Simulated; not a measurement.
# Polarisability and absorbance of two-dimensional BiP (model structure)

Wanted: the polarisability per area and the absorbance of a BiP (model structure) sheet. The structure is a model built here, which may or may not match a known phase.

Program: an electronic-structure code. Level of theory: DFT, PBE, plane-wave PAW, default files, scalar-relativistic, independent-particle optical response without local fields. Results are calculated unless marked as measured.

This is a report of a sequence of runs, with most program output left out.

## 1. The starting structure

The cell holds 2 atoms: 1 Bi and 1 P. Cell: a = 4.111 Å, b = 4.111 Å, c = 26.508 Å, α = 90.0°, β = 90.0°, γ = 60.0°. All As replaced by Bi in a single layer of AsP. Vacuum lies along c. The height across the vacuum is the one that the program set for its solve, not the one typed.

## 2. Relaxation

Spectra hang on bond lengths, so the cell is first brought to its minimum.

This step: DFT, PBE, plane-wave PAW, default files, scalar-relativistic, relaxation.

input.yaml reads:

```yaml
crystal:
  lattice:
    - [4.11086355, 0.0, 0.0]
    - [2.05543178, 3.56011227, 0.0]
    - [0.0, 0.0, 17.21363121]
  atoms:
    - { symbol: Bi, position: [0.66666667, 0.66666667, 0.53932318] }
    - { symbol: P, position: [0.0, 0.0, 0.46067682] }
  periodic: [true, true, false]
kpoints:
  mp_grid: { grid: [8, 8, 1] }
scf:
  occupations: { method: fermi_dirac, width: 0.05 }
hamiltonian:
  xc: pbe
  pseudopotentials: { kind: paw }
output:
  forces: true
  stress: true
relax:
  f_tol: 0.02
  max_steps: 50
  cell: {}
```

On the command line:

```bash
> dft run input.yaml --threads 4 --pin off --max-ram 8192MiB --backend cpu --events-out ev --progress --plain --runs-dir out
```

Run time: 6.3 s. Hardware: 4 threads of Intel Xeon 6975P-C (Granite Rapids), shared host; peak memory 0.63 GiB; 22 s of CPU time.

With the open boundary the program solves in a cell lengthened to 26.5 Å along the normal; volumes below are of that cell.

Relaxation path:

| step | energy less that of the first step (eV) | largest force component (eV/Å) | volume (Å³) |
| --- | --- | --- | --- |
| 1 | 0.0000 | 0.3283 | 387.94 |
| 2 | -0.0139 | 1.3076 | 359.46 |
| 3 | -0.1020 | 0.3019 | 362.67 |
| 4 | -0.1248 | 0.0168 | 353.05 |
| 5 | -0.1287 | 0.0148 | 348.19 |
| 6 | -0.1292 | 0.0032 | 346.00 |
| 7* | -0.1283 | 0.0028 | 346.00 |

Relaxation steps marked * repeat the geometry before them on a plane-wave basis chosen anew for their cell, so energy and pressure can jump there.

The run keeps the 6 symmetry operations that it works with, so distortions that break them were not tested.

| cell as run | before | after | change |
| --- | --- | --- | --- |
| a (Å) | 4.111 | 3.882 | -5.6 % |
| b (Å) | 4.111 | 3.882 | -5.6 % |

The atoms that moved most (Å, along periodic axes as changes of fractional coordinates times the final cell, across vacuum about the mean position):

| atom | dx | dy | dz | length |
| --- | --- | --- | --- | --- |
| Bi1 | 0.000 | 0.000 | 0.060 | 0.060 |
| P2 | 0.000 | 0.000 | -0.060 | 0.060 |

Final coordinates:

```xyz
2
Lattice="3.8823 0.0000 0.0000 1.9411 3.3622 0.0000 0.0000 0.0000 26.5076" Properties=species:S:1:pos:R:3
Bi    3.8823    2.2414    9.3442
P     0.0000    0.0000    7.8695
```

The relaxation ends with a largest force component of 0.0028 eV/Å.

## 3. Ground state and bands

First the ground state: is it a metal or has it a gap?

This step: DFT, PBE, plane-wave PAW, default files, scalar-relativistic, ground state.

input.yaml reads:

```yaml
crystal:
  lattice:
    - [3.8822823017, -2.7e-09, 0.0]
    - [1.9411411532, 3.3621550966, 0.0]
    - [0.0, 0.0, 26.5075788741]
  atoms:
    - { symbol: Bi, position: [0.6666666667, 0.6666666667, 0.3525086418] }
    - { symbol: P, position: [0.0, 0.0, 0.2968766262] }
  periodic: [true, true, false]
kpoints:
  mp_grid: { grid: [8, 8, 1] }
  band_path:
    path:
      - [0.0, 0.0, 0.0]
      - [0.0, -0.5, 0.0]
      - [0.33333333, -0.33333333, 0.0]
      - [0.0, 0.0, 0.0]
    npoints: 20
scf:
  occupations: { method: fermi_dirac, width: 0.05 }
  n_extra_bands: 6
hamiltonian:
  xc: pbe
  pseudopotentials: { kind: paw }
output:
  forces: true
  stress: true
  populations: true
  write_bands: true
  write_density: true
  write_potential: true
  elf: true
  volumetric_format: npy
```

Wall time 3 s (4 threads); peak memory 0.64 GiB; 11 s of CPU time.

This step gave:

```
free energy                  : -13151.7680 eV
Fermi energy                 : -4.473 eV
gap by band count            : 1.448 eV
electrons                    : 20
symmetry operations          : 6
gap on the path              : 1.448 eV
least direct gap on the path : 1.448 eV
```

There is a gap, 1.45 eV on the path, so no carriers' term is needed.

Electronic bands along the path, in eV, zero at the Fermi level; v1 is the highest filled band, c1 the lowest empty one:

| point | v4 | v3 | v2 | v1 | c1 | c2 | c3 | c4 |
| --- | --- | --- | --- | --- | --- | --- | --- | --- |
| Γ | -7.66 | -1.06 | -0.74 | -0.74 | 0.71 | 2.85 | 2.85 | 3.40 |
| halfway | -7.91 | -3.34 | -1.64 | -1.04 | 0.91 | 3.01 | 3.48 | 4.25 |
| M | -9.27 | -3.72 | -2.26 | -2.02 | 1.12 | 2.36 | 3.54 | 5.10 |
| halfway | -9.38 | -3.92 | -2.76 | -2.04 | 1.65 | 2.80 | 3.06 | 5.52 |
| K | -9.68 | -4.34 | -2.45 | -2.37 | 1.25 | 3.04 | 3.68 | 6.53 |
| halfway | -8.06 | -3.35 | -2.54 | -1.03 | 1.64 | 2.72 | 3.33 | 4.49 |
| Γ | -7.66 | -1.06 | -0.74 | -0.74 | 0.71 | 2.85 | 2.85 | 3.40 |

Electrostatic potential energy in the ca plane at fractional y = 0.000, with atoms of P within 0.2 Å of it. With pseudopotentials it is smooth inside the atoms' cores, unlike the true potential.

Ten even steps from '0' (-26 eV) to '9' (1 eV), each cell a mean:
```
99999999999999999610002789999999999999999999
99999999999999999841015788899999999999999999
99999999999999999987667777889999999999999999
99999999999999999998887656789999999999999999
99999999999999999999886545788999999999999999
99999999999999999999887555788999999999999999
99999999999999999988777767789999999999999999
99999999999999999874247788889999999999999999
99999999999999999720003788999999999999999999
99999999999999999600001789999999999999999999
```
Atoms in or near the plane, at fractional coordinates: P at (0.30, 0.00).

ELF in the ca plane at fractional y = 0.000, with atoms of P within 0.2 Å of it. It is the smooth field of the valence electrons, not physical close to the nuclei.

Ten even steps from '0' (0.00) to '9' (0.95), each cell a mean:
```
00000000000013689993036531000000000000000000
00000000000002478998787532110000000000000000
00000000000000136788776433332100000000000000
00000000000000001234444334554210000000000000
00000000000000000001123344565421000000000000
00000000000000000011233344555320000000000000
00000000000000013566665434443210000000000000
00000000000001357898887532211000000000000000
00000000000012579996367531100000000000000000
00000000000013689992016531000000000000000000
```
Atoms in or near the plane, at fractional coordinates: P at (0.30, 0.00).

## 4. Spectrum

With the density converged, the vertical transitions are summed over the zone.

This step: DFT, PBE, plane-wave PAW, default files, scalar-relativistic, independent-particle optical response without local fields.

input.yaml, the sections that differ from step 3:

```yaml
kpoints:
  mp_grid: { grid: [8, 8, 1] }
scf:
  occupations: { method: fixed }
output:
  optics:
    e_range: [0, 10]
    de: 0.05
    sigma: 0.15
    nscf_kmesh: { grid: [15, 15, 1] }
    bands: { spectra_wanted_up_to: 10 }
# crystal, hamiltonian: as in step 3
```

It took 14 s on 4 threads; peak memory 1.2 GiB; 54 s of CPU time.

Read-outs, printed or worked out from the files:

* static polarisability along x: 5.733 Å
* onset (0.5 % absorbance, or the direct gap if higher): 1.448 eV
* strongest absorbance peak: 3.470 eV
* peak absorbance: 18.40 %
* least direct gap on the mesh: 1.448 eV
* bands summed: 40
* spectra valid up to: 14.63 eV
* program's estimate of the k-sum error in Im epsilon: 0.04 %
* electrons in the f-sum: 11.65

The absorbance of the free sheet, E ∥ x or y has structure finer than the step of the table below, so its rows give means over 0.25 eV, whole bins alone (the curve runs from 0 to 10 eV). Peaks (eV: height): 2.600: 17.9, 3.450: 18.4, 7.250: 5.44.

Table of absorbance of the free sheet, E ∥ x or y by photon energy; means over each step:

photon energy (eV), absorbance of the free sheet, E ∥ x or y (%) and a bar:
```
     1.00        0.0 
     1.25        0.2 
     1.50        1.8 ###
     1.75        3.1 #####
     2.00        5.8 ##########
     2.25        8.5 ##############
     2.50       15.1 ##########################
     2.75       15.4 ##########################
     3.00       12.6 #####################
     3.25       14.8 #########################
     3.50       17.7 ##############################
     3.75       14.3 ########################
     4.00       13.4 #######################
     4.25       14.4 ########################
     4.50       11.8 ####################
     4.75       12.1 #####################
     5.00       11.3 ###################
     5.25        8.6 ###############
     5.50        6.7 ###########
     5.75        4.2 #######
     6.00        3.0 #####
     6.25        3.6 ######
     6.50        3.1 #####
     6.75        2.7 #####
     7.00        3.8 ######
     7.25        5.2 #########
     7.50        4.3 #######
     7.75        3.7 ######
     8.00        3.8 ######
     8.25        3.6 ######
     8.50        2.8 #####
     8.75        2.9 #####
     9.00        3.0 #####
     9.25        3.9 #######
     9.50        4.3 #######
     9.75        3.4 ######
```

The Im polarisability per area, E ∥ x or y has structure finer than the step of the table below, so its rows give means over 0.5 eV, whole bins alone (the curve runs from 0 to 10 eV). Peaks (eV: height): 2.60: 13.3, 3.45: 10.4.

Im polarisability per area, E ∥ x or y against photon energy; means over each step:

| photon energy (eV) | Im polarisability per area, E ∥ x or y (Å) |
| --- | --- |
| 0.5 | 0 |
| 1.0 | 0.00888 |
| 1.5 | 1.71 |
| 2.0 | 4.67 |
| 2.5 | 10.4 |
| 3.0 | 8.04 |
| 3.5 | 9.10 |
| 4.0 | 6.29 |
| 4.5 | 5.03 |
| 5.0 | 3.97 |
| 5.5 | 2.03 |
| 6.0 | 0.878 |
| 6.5 | 0.783 |
| 7.0 | 0.910 |
| 7.5 | 0.971 |
| 8.0 | 0.772 |
| 8.5 | 0.567 |
| 9.0 | 0.571 |
| 9.5 | 0.712 |

Re polarisability per area, E ∥ x or y against photon energy:

photon energy (eV), Re polarisability per area, E ∥ x or y (Å) and a bar from the least value:
```
     0.00        5.7 #####################
     0.25        5.8 #####################
     0.50        5.9 ######################
     0.75        6.2 ######################
     1.00        6.7 #######################
     1.25        7.8 ##########################
     1.50        9.0 #############################
     1.75        8.7 ############################
     2.00        9.7 ##############################
     2.25        9.1 #############################
     2.50        8.9 ############################
     2.75        1.1 ###########
     3.00        1.5 ############
     3.25        2.9 ###############
     3.50       -0.7 #######
     3.75       -2.2 ###
     4.00       -1.7 #####
     4.25       -2.3 ###
     4.50       -3.2 #
     4.75       -2.5 ###
     5.00       -3.6 
     5.25       -3.7 
     5.50       -3.4 #
     5.75       -3.2 #
     6.00       -2.1 ####
     6.25       -1.9 ####
     6.50       -1.7 #####
     6.75       -1.3 #####
     7.00       -0.9 ######
     7.25       -1.1 ######
     7.50       -1.4 #####
     7.75       -1.2 ######
     8.00       -1.1 ######
     8.25       -1.1 ######
     8.50       -1.0 ######
     8.75       -0.8 ######
     9.00       -0.8 #######
     9.25       -0.7 #######
     9.50       -0.9 ######
     9.75       -0.9 ######
    10.00       -0.8 ######
```

## 5. Static response with local fields

Perturbation theory gives the static response with local fields and the functional's kernel, and it needs no empty bands.

This step: DFT, PBE, plane-wave PAW, default files, scalar-relativistic, static field response by perturbation theory with local fields.

Changes to input.yaml since step 4:

```diff
@@ -16,8 +16,2 @@
   pseudopotentials: { kind: paw }
-output:
-  optics:
-    e_range: [0, 10]
-    de: 0.05
-    sigma: 0.15
-    nscf_kmesh: { grid: [15, 15, 1] }
-    bands: { spectra_wanted_up_to: 10 }
+dielectric: {}
```

Run time: 21 s. Hardware: 4 threads; peak memory 1 GiB; 76 s of CPU time.

Read-outs, printed or worked out from the files:

```
static polarisability along x : 5.263 Å
```

Polarisability per area with local fields (Å):

```
5.26 0.00 0.00
0.00 5.26 0.00
0.00 0.00 0.34
```

Diagonal elements. Born, by row:

| atom | Z*xx (e) | Z*yy (e) | Z*zz (e) |
| --- | --- | --- | --- |
| Bi1 | 1.624 | 1.624 | 0.016 |
| P2 | -1.624 | -1.624 | -0.016 |

The principal values of the polarisability per area with local fields are 0.34, 5.26 and 5.26 Å.

## 6. Outcome

| Property | Result |
| --- | --- |
| gap on the path | 1.45 eV |
| least direct gap on the path | 1.45 eV |
| static polarisability along x | 5.73 Å |
| onset (0.5 % absorbance, or the direct gap if higher) | 1.45 eV |
| strongest absorbance peak | 3.47 eV |
| peak absorbance | 18.4 % |
| static polarisability along x (static response with local fields) | 5.26 Å |

In words: At this level (PBE, independent particles) the BiP sheet has a static in-plane polarisability of 5.73 Å (5.26 Å with local fields) and absorbs 8.2 % of green light at normal incidence. The gap on the path is direct, 1.45 eV. Lines 0.15 eV wide carry a tail of absorption under the direct gap, past the threshold already at 1.35 eV. In the base run the highest peak of the absorbance is 18.4 % of normally incident light, at 3.47 eV (E ∥ x, up to 10 eV). With local fields and the functional's kernel the static response is 5.26 against 5.73 for independent particles (-8 %). In the base spectrum excitons and phonon-assisted transitions are missing, and so are local fields; PBE gaps are as a rule too small, which pulls the onset down and the polarisability up, while the missing spin-orbit coupling works the other way with such heavy atoms. In the base run ε includes the program's bounded estimate of what the bands above those summed add. Spin-orbit coupling is left out although heavy atoms are present. In the base run the cell is 26.5 Å high, and the in-plane polarisability is (ε − 1) times that height over 4π; a run in another cell uses its own height.

[Logs are printed without paths, hosts, clocks, repeated set-up lines and the standing remarks that a program may print on its own settings, such as how far it seeks lower states.]

[Hosts, paths, dates, database ids (printed as entryN), source tags and the programs' standing remarks are cut or masked in the printed files.]
